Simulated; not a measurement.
## Quasiparticle gap of MoS2 (layers cut from the bulk crystal)

How far does one-shot GW move the PBEsol gap of MoS2 (layers cut from the bulk crystal)?

Program: an electronic-structure code. Level of theory: PBEsol, then G0W0 on it, plane waves, PAW. Results are calculated unless marked as measured.

## (1) Set-up

The cell holds 9 atoms: 6 S and 3 Mo. Cell: a = 3.160 Å, b = 3.160 Å, c = 58.000 Å, α = 90.0°, β = 90.0°, γ = 120.0°. It derives from MoS2. Regions: layer 1, 3 atoms (2 S and 1 Mo); layer 2, 3 atoms (2 S and 1 Mo); layer 3, 3 atoms (2 S and 1 Mo). Vacuum lies along c.

The start is a generated structure, not a measured one. At the settings of the band run the largest force is still 0.10 eV/Å. The default PAW set here is soft_2. Its files were made with PBE. The Coulomb interaction is cut off across the vacuum.

## (2) Relaxation

Gaps follow bond lengths, so the structure is brought to rest first.

This step: DFT, PBEsol-D3(BJ), plane waves, PAW.

The input, input.yaml:

```yaml
crystal:
  lattice:
    - [3.1599999999, 0.0, 0.0]
    - [-1.58, 2.7366402759, 0.0]
    - [0.0, 0.0, 58.0]
  atoms:
    - { symbol: S, position: [0.75000033, 0.24999967, 0.3674038771] }
    - { symbol: Mo, position: [0.08333367, 0.91666633, 0.3939125013] }
    - { symbol: S, position: [0.75000033, 0.24999967, 0.420527153] }
    - { symbol: S, position: [0.08333367, 0.91666633, 0.473438366] }
    - { symbol: Mo, position: [0.416667, 0.583333, 0.4999469823] }
    - { symbol: S, position: [0.08333367, 0.91666633, 0.526561634] }
    - { symbol: S, position: [0.416667, 0.583333, 0.579472847] }
    - { symbol: Mo, position: [0.75000033, 0.24999967, 0.6059814633] }
    - { symbol: S, position: [0.416667, 0.583333, 0.6325961229] }
  periodic: [true, true, false]
kpoints:
  mp_grid: { grid: [9, 9, 1] }
hamiltonian:
  xc: pbesol
  dispersion: d3bj
scf:
  occupations: { method: fermi_dirac, width: 0.02 }
relax:
  f_tol: 0.01
  max_steps: 100
  cell: {}
output:
  write_density: true
  write_potential: true
  elf: true
  volumetric_format: npy
```

The run is started by

```bash
dft run input.yaml --threads 3 --pin off --max-ram 92160MiB --backend cuda --events-out ev --progress --plain --runs-dir out --devices 1 --max-vram 13GiB
```

Numbers of over 12 decimals in the logs are rounded to 6 here.

Log:

```text
GPUs: using 1 of 1 available (devices: 1).
Engine: dft, x86_64-unknown-linux-gnu
Pseudopotentials: kind: paw
Pseudopotential: S, paw, valence charge 6, recommended cutoff 420 eV (normal), S.paw
Pseudopotential: Mo, paw, valence charge 14, recommended cutoff 420 eV (normal), Mo.paw
Functional definition: PBEsol
  exchange = pbesol_x
  correlation = pbesol_c
device memory: the entry about to start is reckoned to put 4.8 GiB on a device that reports 42.7 GiB free (of which the cap on the GPU budget leaves the run 13.0 GiB)
GPU FFT provider: cuFFT
GPU libraries: cuBLAS 13.8.2, cuFFT 12.4.0, cuSOLVER 12.3.4
Crystal: 9 atoms, lattice volume = 501.571 Å³
Basis set: ecut = 420 eV, 9697 PW (Γ), exchange–correlation on 48×48×800 points (8 copies of the dense FFT grid, shifted against one another)
Bands: 48, of which v1, the nominal top of the filled ones, is band 39 counted from 1 (38 counted from 0)
Symmetry: 6 space group operations
Space group: P3m1 (ITA 156), of the structure as read, at distance tolerance 7.9e-5 Å
k-points: 12 of 81 (time reversal used)
Non-local potential: S, projectors of the file, l = 0: 2, l = 1: 2, l = 2: 2
Non-local potential: Mo, projectors of the file, l = 0: 3, l = 1: 2, l = 2: 2, l = 3: 1
PAW form: soft (Blöchl's): semilocal exchange-correlation on the pseudo side does not see the compensation charge
PAW frozen core: S, regenerated for the run's functional, and the local potential with it (the file was generated under x = pbe(κ = 0.804, μ = 0.219515), c = pbe(β = 0.066725))
PAW frozen core: Mo, regenerated for the run's functional, and the local potential with it (the file was generated under x = pbe(κ = 0.804, μ = 0.219515), c = pbe(β = 0.066725))
PAW one-centre angular grid: S, 110 points (default); XC on 64 Gauss nodes
PAW one-centre angular grid: Mo, 590 points (default); XC on 64 Gauss nodes
Initial density: superposition of atomic densities (neutral atoms: chi_scale 0, normalization atom), corrected by the library's trained network
Initial wavefunctions: pseudopotential atomic-orbital guess
GPU buffer pool allocated for 230400 grid points (all kernels)
GPU transforms: local potential and band sums: pruned to the plane-wave sphere, on 24×24×400
Functional: x = pbesol(κ = 0.804, μ = 0.123457), c = pbesol(β = 0.046)
SCF iter   1: F=—  HF=-20013.377618 eV  |F-HF|=—  |Δ(HF+E_count)|=         —  Δρ=3.99e-3  dr2=1.27e-1  ethr=1.77e-3  ⟨swp⟩=16.0  Hψ=4122  notcnv=0
preconditioner: auto → Resta (q_TF=auto, 2.001 Å⁻¹)  ε∞=3.4  [insulator: Δε(μ)=0.873 eV  Ē_g=7.826 eV  σ=0.020 eV  W_gap=1.00  n_scr=36 (ndim 8)  ℏωp=12.2 eV  f_vac=0.673  D(μ)=0.00/eV (n_scr^D=0)  ε∞_Penn≈3.4  vacuum switching on, ρ_ref=4.4e-3 e/Å³]
SCF iter   2: F=—  HF=-20013.385538 eV  |F-HF|=—  |Δ(HF+E_count)|=   7.92e-3  Δρ=2.52e-3  dr2=8.28e-2  ethr=1.63e-4  ⟨swp⟩=4.7  Hψ=1492  notcnv=0  defer=32
SCF iter   3: F=—  HF=-20013.379164 eV  |F-HF|=—  |Δ(HF+E_count)|=   6.37e-3  Δρ=1.47e-3  dr2=5.39e-3  ethr=1.06e-4  ⟨swp⟩=3.4  Hψ=946  notcnv=0  defer=32
SCF iter   4: F=—  HF=-20013.382887 eV  |F-HF|=—  |Δ(HF+E_count)|=   3.72e-3  Δρ=4.66e-4  dr2=1.68e-3  ethr=6.91e-6  ⟨swp⟩=3.1  Hψ=1346  notcnv=0  defer=32
SCF iter   5: F=—  HF=-20013.382805 eV  |F-HF|=—  |Δ(HF+E_count)|=   8.18e-5  Δρ=1.69e-4  dr2=2.26e-4  ethr=2.16e-6  ⟨swp⟩=2.7  Hψ=987  notcnv=0  defer=32
SCF iter   6: F=—  HF=-20013.382812 eV  |F-HF|=—  |Δ(HF+E_count)|=   6.38e-6  Δρ=7.27e-5  dr2=1.17e-4  ethr=2.90e-7  ⟨swp⟩=3.2  Hψ=1282  notcnv=0  defer=32
SCF iter   7: F=—  HF=-20013.382789 eV  |F-HF|=—  |Δ(HF+E_count)|=   2.27e-5  Δρ=4.63e-5  dr2=4.86e-5  ethr=1.50e-7  ⟨swp⟩=1.5  Hψ=646  notcnv=0  defer=32
SCF iter   8: F=—  HF=-20013.382818 eV  |F-HF|=—  |Δ(HF+E_count)|=   2.94e-5  Δρ=1.57e-5  dr2=3.77e-6  ethr=6.23e-8  ⟨swp⟩=3.2  Hψ=1059  notcnv=0  defer=32
SCF iter   9: F=—  HF=-20013.382818 eV  |F-HF|=—  |Δ(HF+E_count)|=   1.62e-9  Δρ=8.56e-6  dr2=2.49e-6  ethr=4.84e-9  ⟨swp⟩=3.1  Hψ=1099  notcnv=0  defer=32
SCF iter  10: F=—  HF=-20013.382818 eV  |F-HF|=—  |Δ(HF+E_count)|=   2.00e-7  Δρ=3.02e-6  dr2=2.48e-7  ethr=3.19e-9  ⟨swp⟩=2.9  Hψ=933  notcnv=0  defer=32
SCF iter  11: F=—  HF=-20013.382818 eV  |F-HF|=—  |Δ(HF+E_count)|=   4.10e-9  Δρ=2.04e-6  dr2=1.05e-7  ethr=1.28e-10  ⟨swp⟩=15.2  Hψ=6421  notcnv=0
SCF iter  12: F=-20013.382818 eV  HF=-20013.382818 eV  |F-HF|=2.70e-8  |Δ(HF+E_count)|=   8.43e-9  Δρ=1.18e-6  dr2=3.03e-8  ethr=1.28e-10  ⟨swp⟩=13.4  Hψ=4837  notcnv=0
SCF 1 converged in 12 iterations: F = -20013.382818 eV  dr2 = 3.03e-8
  greatest PAW one-centre occupation: 0.999 electrons in one spin orbital (limit 2), on the Mo atom at site 4 (counted from 0), in its partial waves of l = 0
relax step   1: F+E_penalty+E_count = -20013.38281825 eV  Δ(F+E_penalty+E_count) = +0.000e0 eV  max|allowed force component| = 2.971e-1 eV/Å  Δτ_max = 0.0000 Å  P = -6.976 N/m  Ω = 501.571 Å³  fix = [c, alpha, beta]  reactions: c -0.000 N/m  (12 SCF iters, dr2 threshold 1.00e-7 eV, accepted)
[...]
relax step   2: F+E_penalty+E_count = -20013.42007583 eV  Δ(F+E_penalty+E_count) = -3.726e-2 eV  max|allowed force component| = 4.602e-1 eV/Å  Δτ_max = 0.1933 Å  P = +5.218 N/m  Ω = 473.203 Å³  energy of the carried Pulay correction = +7.474e-4 eV  fix = [c, alpha, beta]  reactions: c +0.000 N/m  (10 SCF iters, dr2 threshold 9.00e-7 eV, accepted)
[...]
relax step   3: F+E_penalty+E_count = -20013.52504263 eV  Δ(F+E_penalty+E_count) = -1.050e-1 eV  max|allowed force component| = 8.009e-2 eV/Å  Δτ_max = 0.1946 Å  P = -0.205 N/m  Ω = 487.037 Å³  energy of the carried Pulay correction = +3.776e-4 eV  fix = [c, alpha, beta]  reactions: c -0.000 N/m  (11 SCF iters, dr2 threshold 9.00e-7 eV, accepted)
[...]
relax step   4: F+E_penalty+E_count = -20013.52752674 eV  Δ(F+E_penalty+E_count) = -2.484e-3 eV  max|allowed force component| = 9.825e-3 eV/Å  Δτ_max = 0.0406 Å  P = -0.019 N/m  Ω = 487.581 Å³  energy of the carried Pulay correction = +3.632e-4 eV  fix = [c, alpha, beta]  reactions: c -0.000 N/m  (9 SCF iters, dr2 threshold 4.01e-7 eV, accepted)
[...]
relax step   5: F+E_penalty+E_count = -20013.52781681 eV  Δ(F+E_penalty+E_count) = -2.901e-4 eV  max|allowed force component| = 1.446e-2 eV/Å  Δτ_max = 0.0251 Å  P = -0.027 N/m  Ω = 487.655 Å³  energy of the carried Pulay correction = +3.613e-4 eV  fix = [c, alpha, beta]  reactions: c -0.000 N/m  (15 SCF iters, accepted)
[...]
relax step   6: F+E_penalty+E_count = -20013.52784267 eV  Δ(F+E_penalty+E_count) = -2.585e-5 eV  max|allowed force component| = 5.918e-4 eV/Å  Δτ_max = 0.0035 Å  P = +0.006 N/m  Ω = 487.661 Å³  energy of the carried Pulay correction = +3.611e-4 eV  fix = [c, alpha, beta]  reactions: c +0.000 N/m  (9 SCF iters, dr2 threshold 1.31e-8 eV, accepted)
[...]
relax step   7: F+E_penalty+E_count = -20013.52748186 eV  Δ(F+E_penalty+E_count) = +3.608e-4 eV  max|allowed force component| = 6.498e-4 eV/Å  Δτ_max = 0.0000 Å  P = +0.006 N/m  Ω = 487.661 Å³  fix = [c, alpha, beta]  reactions: c +0.000 N/m  stress off target by 6.00e-3 N/m on what of the cell is left free  SCF on the basis re-selected at this cell (its energy is not comparable with the rows above)  (7 SCF iters)
basis re-selected at this cell: Δ(F+E_penalty+E_count) = +3.608e-4 eV, ΔP = +0.000 N/m vs the last step (what re-selecting the basis moved, of the pressure what is left beyond the Pulay correction that the steps carried, after the strain that the cell walked since its last selection, with what the two solves' SCF thresholds leave and, on support functions, any second-order correction that the steps lacked; it is no m [...]
SCF converged after 7 iterations
Free energy (F): -20013.527482 eV
Harris-Foulkes:  -20013.527482 eV  (|F-HF|=5.24e-10)
Internal energy: -20013.527482 eV  (E = F + TS)
E sigma→0 (E₀):  -20013.527482 eV
Fermi energy:    -4.685673 eV
--- Per-component energies (eV) ---
  E_band       = -1732.821076
  E_kinetic    = 1975.534519
  E_local      = -586035.174760  (includes V_loc(G=0)·N_el)
  E_nonlocal   = 604.821268
  E_hartree    = 291702.000163
  E_xc         = -1129.794215
  E_vxc        = -1217.382257  (∫ρ·V_xc dr)
  E_paw        = -12936.067659  (= ΣΔE_a)
  E_vpaw       = -464.619584  (= ΣTr[D̂ρ^β])
  E_aug_tail   = 0.000098  (compensation charges beyond the density's cutoff)
  E_ewald      = 285807.307399
  E_disp       = -3.153888  (pairwise vdW)
  E_core_change = 0.999594  (= ΣΔE_core)
  E_smearing   = -0.000000  (= −TS)
  E_closure    = 0.000000  (closes the sum)
  Σ components = -20013.527482   (vs F -20013.527482, Δ=0.00e0)
--- Forces (eV/Å), atoms counted from 1 ---
  atom   1  S     -0.00000000     0.00000000    -0.00064984
  atom   2  Mo     0.00000000    -0.00000000    -0.00011570
  atom   3  S      0.00000000    -0.00000000    -0.00019579
  atom   4  S     -0.00000000    -0.00000000    -0.00040724
  atom   5  Mo    -0.00000000    -0.00000000     0.00021853
  atom   6  S     -0.00000000    -0.00000000     0.00020204
  atom   7  S     -0.00000000    -0.00000000     0.00025117
  atom   8  Mo     0.00000000    -0.00000000     0.00039927
  atom   9  S     -0.00000000    -0.00000000     0.00029715
  max |Σ_I F_I| component: 4.27e-7 eV/Å
--- 2D stress c σ (N/m, compression-positive) ---
        0.005996      -0.000000      -0.000000
       -0.000000       0.005996       0.000000
       -0.000000       0.000000       0.000000
  P = ½ c Tr σ = 0.0060 N/m
--- Band table (eV; the first three rows and the last of 12) ---
  k-point 0: bands = [... 35 lower, -6.9159, -6.4016, -5.4347, -5.0709, -3.1766, -3.1766, -3.0618, -3.0618, ... 5 higher]
  k-point 1: bands = [... 35 lower, -6.6538, -6.3929, -5.6961, -5.4966, -3.3449, -3.3114, -3.2144, -3.1877, ... 5 higher]
  k-point 2: bands = [... 35 lower, -6.8643, -6.7178, -6.5322, -6.3893, -3.9788, -3.6757, -3.5870, -3.4009, ... 5 higher]
  k-point 11: bands = [... 35 lower, -7.9717, -6.0679, -5.9523, -5.8174, -4.1657, -4.0766, -3.9450, -3.1244, ... 5 higher]
--- Relaxed structure (6 steps of the walk, 6 accepted, 1 SCFs on fresh bases) ---
  F+E_penalty+E_count = -20013.52748186 eV   max|allowed force component| = 6.498e-4 eV/Å   (the final SCF, on the basis selected at the relaxed cell)
  cell:  # Å, volume = 487.6607 Å³
    - [3.115872, 2.846435708224032e-11, 0]
    - [-1.557936, 2.698424, 0]
    - [0, 0, 58.0]
  atoms:
    - { symbol: S, position: [0.750000, 0.250000, 0.373055] }
    - { symbol: Mo, position: [0.083333, 0.916667, 0.399997] }
    - { symbol: S, position: [0.750000, 0.250000, 0.426923] }
    - { symbol: S, position: [0.083333, 0.916667, 0.473102] }
    - { symbol: Mo, position: [0.416667, 0.583333, 0.499955] }
    - { symbol: S, position: [0.083333, 0.916667, 0.526877] }
    - { symbol: S, position: [0.416667, 0.583333, 0.573063] }
    - { symbol: Mo, position: [0.750000, 0.250000, 0.599950] }
    - { symbol: S, position: [0.416667, 0.583333, 0.626920] }
```

The job ended after 28 s (1 × NVIDIA H100 80GB HBM3 (shared by 6 runs) with 3 threads of AMD EPYC 7R13 (Zen 3), shared host; peak memory 1.1 GiB).

Step by step:

```
step  energy less that of the first step (eV)  largest force component (eV/Å)  volume (Å³)
   1                                   0.0000                          0.2971       501.57
   2                                  -0.0373                          0.4602       473.20
   3                                  -0.1422                          0.0801       487.04
   4                                  -0.1447                          0.0098       487.58
   5                                  -0.1450                          0.0145       487.66
   6                                  -0.1450                          0.0006       487.66
  7*                                  -0.1447                          0.0006       487.66
```

Relaxation steps marked * repeat the geometry before them on a plane-wave basis chosen anew for their cell, so energy and pressure can jump there.

Forces are held to the 6 operations that the run works with; a distortion that breaks them can't arise in this run.

```
cell as run  before  after  change
      a (Å)   3.160  3.116  -1.4 %
      b (Å)   3.160  3.116  -1.4 %
```

The atoms that moved most (Å, along periodic axes as changes of fractional coordinates times the final cell, across vacuum about the mean position):

```
atom     dx     dy      dz  length
  S7  0.000  0.000  -0.372   0.372
  S3  0.000  0.000   0.371   0.371
 Mo2  0.000  0.000   0.353   0.353
 Mo8  0.000  0.000  -0.350   0.350
  S9  0.000  0.000  -0.329   0.329
  S1  0.000  0.000   0.328   0.328
  S4  0.000  0.000  -0.020   0.020
  S6  0.000  0.000   0.018   0.018
```

The relaxed structure:

```cif
data_structure
_symmetry_space_group_name_H-M 'P 1'
_symmetry_Int_Tables_number 1
_cell_length_a 3.1159
_cell_length_b 3.1159
_cell_length_c 58.0000
_cell_angle_alpha 90.000
_cell_angle_beta 90.000
_cell_angle_gamma 120.000
_cell_volume 487.66
loop_
_atom_site_label
_atom_site_type_symbol
_atom_site_fract_x
_atom_site_fract_y
_atom_site_fract_z
_atom_site_occupancy
S1 S 0.75000 0.25000 0.37305 1
Mo2 Mo 0.08333 0.91667 0.40000 1
S3 S 0.75000 0.25000 0.42692 1
S4 S 0.08333 0.91667 0.47310 1
Mo5 Mo 0.41667 0.58333 0.49995 1
S6 S 0.08333 0.91667 0.52688 1
S7 S 0.41667 0.58333 0.57306 1
Mo8 Mo 0.75000 0.25000 0.59995 1
S9 S 0.41667 0.58333 0.62692 1
```

(Continued in part 2 of 3.)

[Paths, hosts, dates, memory and timing lines, banners, echoed tables and standing remarks are left out of the program output.]

[Logs are printed without paths, hosts, clocks, repeated set-up lines and the standing remarks that a program may print on its own settings, such as how far it seeks lower states.]

[Runs of the session that timed out or met a known fault of the program may be left out.]

[Cells called generated may have been cut or substituted from an entry of the Crystallography Open Database or the Materials Project.]

[Hosts, paths, dates, database ids (printed as entryN), source tags and the programs' standing remarks are cut or masked in the printed files.]
